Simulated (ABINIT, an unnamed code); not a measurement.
# Excitons of LiHF2 (R-3m): kernels and approximations, part 3 of 3

Wanted: excitons and ε₂ of LiHF2 (R-3m), with cost.

ABINIT 10.8.3.22 (patched build) and the unnamed code; LDA and many-body steps on it, plane waves. Known limits of the many-body steps: not at the basis limit; bindings not settled in the k mesh.

So far. Step 9 (Dielectric constant by perturbation theory): The field response gives a mean ε∞ of 1.97, which the model screening below takes as its input. Step 11 (Empty states on the mesh, 6×6×6 mesh, 25 bands): On this mesh the gap is 8.142 eV.

**13. Negative scissors**

Level of this step: Bethe-Salpeter equation on LDA with a scissors shift, plane waves, norm-conserving pseudopotentials (ABINIT).

run.abi reads:

```
acell 3*1.0 Angstrom
rprim 
  1.466983587415 0.846963369091 4.366688724100
  -1.466983587415 0.846963369091 4.366688724100
  0.000000000000 -1.693926738182 4.366688724100
ntypat 3
znucl 3 1 9
natom 4
typat 1 2 3 3
xred 
  0.000000000000 0.000000000000 0.000000000000
  0.500000000000 0.500000000000 0.500000000000
  0.413301880000 0.413301880000 0.413301880000
  0.586698120000 0.586698120000 0.586698120000
pp_dirpath "pseudos"
pseudos "Li.upf, H.upf, F.upf"
ecut 36
ngkpt 4 4 4
nshiftk 1
shiftk 0 0 0
kptopt 1
chksymbreak 0
istwfk *1
occopt 1
irdwfk 1
optdriver 99
bs_calctype 1
mbpt_sciss -3.0 eV
bs_loband 6
nband 11
bs_exchange_term 1
bs_coulomb_term 11
bs_coupling 0
bs_algorithm 1
bs_freq_mesh 0 8 0.05 eV
zcut 0.15 eV
ecuteps 3.6
ecutwfn 18
inclvkb 2
irdscr 1
indata_prefix "in"
outdata_prefix "out"
tmpdata_prefix "tmp"
```

The run is started by

```bash
$ abinit run.abi > log
```

Numbers of over 12 decimals in the logs are rounded to 6 here.

What it wrote:

```text
.Version 10.8.3.22 of ABINIT. v10.8.2 released Aug 2026.

 Symmetries : space group R-3 m (#166); Bravais hR (rhombohedral)
[... echo of the input left out ...]
== DATASET  1 ==================================================================
-   mpi_nproc: 1, omp_nthreads: -1 (-1 if OMP is not activated)

--- !DatasetInfo
iteration_state: {dtset: 1, }
dimensions: {natom: 4, nkpt: 13, mband: 11, nsppol: 1, nspinor: 1, nspden: 1, mpw: 813, }
cutoff_energies: {ecut:  18.0, pawecutdg:  -1.0, }
electrons: {nelect:   1.80000000E+01, charge:   0.00000000E+00, occopt:   1.00000000E+00, tsmear:   1.00000000E-02, }

 Exciton: Calculation of dielectric properties by solving the Bethe-Salpeter equation
 in frequency domain and reciprocal space on a transitions basis set.
 Based on a program developed by L. Reining, V. Olevano, F. Sottile,
 S. Albrecht, and G. Onida. Incorporated in ABINIT by M. Giantomassi.

.Using double precision arithmetic ; gwpc =  8

[... cell and pseudopotentials left out ...]
--------------------------------------------------------------------------------

 ==== K-mesh for the wavefunctions ====
 Number of points in the irreducible wedge :    13
[... list of points left out ...]
 Together with 12 symmetry operations and time-reversal symmetry
 yields    64 points in the full Brillouin Zone.

 ==== Q-mesh for the screening function ====
 Number of points in the irreducible wedge :    13
[... list of points left out ...]
 Together with 12 symmetry operations and time-reversal symmetry
 yields    64 points in the full Brillouin Zone.

 vcoul_init : cutoff-mode = AUXILIARY_FUNCTION
 q-points for optical limit:   1
     1)      0.000010    0.000020    0.000030
 setmesh: FFT mesh size selected  =    25x   25x   25
          total number of points  =        15625

[...]
average of density, n =  0.081757
 r_s =    1.4293
 omega_plasma =   27.5816 [eV]

. Writing resonant excitonic Hamiltonian on file out_BSR; file size=   0.00 [Gb].
 Direct diagonalization of the resonant excitonic Hamiltonian, Matrix size= 512
. Using LAPACK sequential version.
 Excitonic eigenvalues in eV up to n=   32
   3.02897   3.03690   3.41852   3.72813   3.96044   4.05743   4.06519   4.19853
   4.20163   4.51185   4.65179   4.65649   4.71847   4.72010   4.77645   4.87026
   4.88994   5.02868   5.06851   5.08278   5.20493   5.25286   5.25431   5.26422
   5.27725   5.28873   5.31766   5.42735   5.51319   5.51565   5.57563   5.59060

 First excitonic eigenvalue=    3.03 [eV]
 Last  excitonic eigenvalue=   12.27 [eV]

 GW  direct gap       5.31  0.00 [eV]
 EXC direct gap       3.03  0.00 [eV]
 EXC binding energy   2.28  0.00 [eV]

 Excitonic eigenvalues up to the GW energy gap [eV]
  1 (  3.03  0.00)
  2 (  3.04  0.00)
  3 (  3.42  0.00)
[...]
25 (  5.28  0.00)
 26 (  5.29  0.00)

 Macroscopic dielectric function:
 omega [eV] <KS_RPA_nlf>  <GW_RPA_nlf>  <BSE>
   0.0000   1.3827   0.0000   1.5140   0.0000   1.8498   0.0000
   0.0500   1.3827   0.0000   1.5140   0.0001   1.8499   0.0006
   0.1000   1.3828   0.0001   1.5140   0.0002   1.8502   0.0012
[...]
0.4000   1.3832   0.0003   1.5151   0.0009   1.8561   0.0048
   0.4500   1.3833   0.0004   1.5154   0.0010   1.8578   0.0054

 Writing KS-RPA macroscopic dielectric function without local fields to file: out_RPA_NLF_MDF
 Writing GW-RPA macroscopic dielectric function without local fields to file: out_GW_NLF_MDF
 Writing EXC Macroscopic dielectric function to file: out_EXC_MDF

== END DATASET(S) ==============================================================
================================================================================

 -outvars: echo values of variables after computation  --------
           etotal      0.0000000000E+00
            nband          11
             nkpt          13
          spgroup         166
 [... the other variables as echoed above ...]

 Calculation completed.
```

The run ended normally, though the input holds a fault or crude settings.

The fault put into this input: negative scissors.

**14. The runs together**

```tsv
run	mesh	transitions	broadening (eV)	direct gap (eV)	lowest state (eV)	binding (eV)	mesh cell's term (eV)	tallest peak (eV)	height
excitons	4×4×4	768	0.15	13.370	11.069	2.301	1.703	11.40	4.45
triplet (no exchange term)	4×4×4	640	0.15	13.370	10.996	2.374	1.703	-	-
beyond Tamm-Dancoff	4×4×4	640	0.15	13.370	11.070	2.300	1.703	11.40	4.17
RPA with local fields (no direct term)	4×4×4	768	0.15	13.370	-	-	-	18.40	1.94
model screening	4×4×4	768	0.15	13.370	-	-	1.632	11.50	4.22
denser, shifted k mesh (6×6×6)	6×6×6	2592	0.15	13.398	-	-	1.088	11.50	6.25
```

**15. Summary of results**

```yaml
excitons: lowest state 11.069 eV (not settled in the k mesh)
triplet_no_exchange_term: lowest state 10.996 eV (not settled in the k mesh)
beyond_tamm_dancoff: lowest state 11.070 eV (not settled in the k mesh)
rpa_with_local_fields_no_direct_term: tallest peak 18.4 eV
model_screening: tallest peak 11.5 eV
denser_shifted_k_mesh_6x6x6: tallest peak 11.5 eV
```

In words: On the 4×4×4 mesh the lowest exciton lies at 11.069 eV, 2.301 eV below the direct gap; one cell of the mesh carries a screened Coulomb term of 1.70 eV by a cubic estimate, rough for this lattice, so this binding is not shown settled. That state is dark or weak; the first strong one lies at 11.348 eV. Bindings below are those of the lowest state. Triplet (no exchange term), against «excitons (4×4×4)»: the lowest state moves by −0.074 eV (keys changed: bs_loband, bs_exchange_term and bs_freq_mesh). Triplets are dark. Beyond Tamm-Dancoff, against «excitons (4×4×4)»: the lowest state stays within 0.01 eV (keys changed: bs_loband, bs_coupling and bs_freq_mesh). RPA with local fields (no direct term), against «excitons (4×4×4)»: the tallest peak goes from 11.40 eV to 18.40 eV (keys changed: bs_coulomb_term, bs_algorithm, bs_haydock_niter and bs_haydock_tol). Model screening, against «excitons (4×4×4)»: the tallest peak goes from 11.40 eV to 11.50 eV (keys changed: bs_coulomb_term, bs_algorithm, irdscr, mdf_epsinf, irdden, bs_haydock_niter and bs_haydock_tol). Denser, shifted k mesh (6×6×6), against «model screening (4×4×4)»: the tallest peak stays (keys changed: ngkpt, shiftk, kptopt and ecuteps). For «beyond Tamm-Dancoff» the program prints the energy to 0.01 eV alone, so further digits and smaller shifts mean nothing. A rigid shift treats all transitions alike. In the G0W0 table the openings from the upper filled bands to the empty bands at the same k run from +5.11 to +5.62 eV (median +5.38), where the shift is +5.07 eV, so peaks stand off by such differences. Lines within a few meV of each other can be one level split by numerical noise, or distinct levels. Screening is static and electronic alone, and only transitions inside the band window count.

[Paths, hosts, dates, memory and timing lines, banners, echoed tables and standing remarks are left out of the program output.]

[Logs are printed without paths, hosts, clocks, repeated set-up lines and the standing remarks that a program may print on its own settings, such as how far it seeks lower states.]

[Runs of the session that timed out or met a known fault of the program may be left out.]

[Hosts, paths, dates, database ids (printed as entryN), source tags and the programs' standing remarks are cut or masked in the printed files.]

[G0W0 gaps are taken among the corrected bands and points alone; a level outside them can change the order at an edge.]

[Where the unnamed code stands beside ABINIT at settings called matched, ABINIT's density can come from a denser mesh and the files from another edition; pairs whose starting gaps differed by over 0.03 eV were left out, so agreement reads better than it is.]
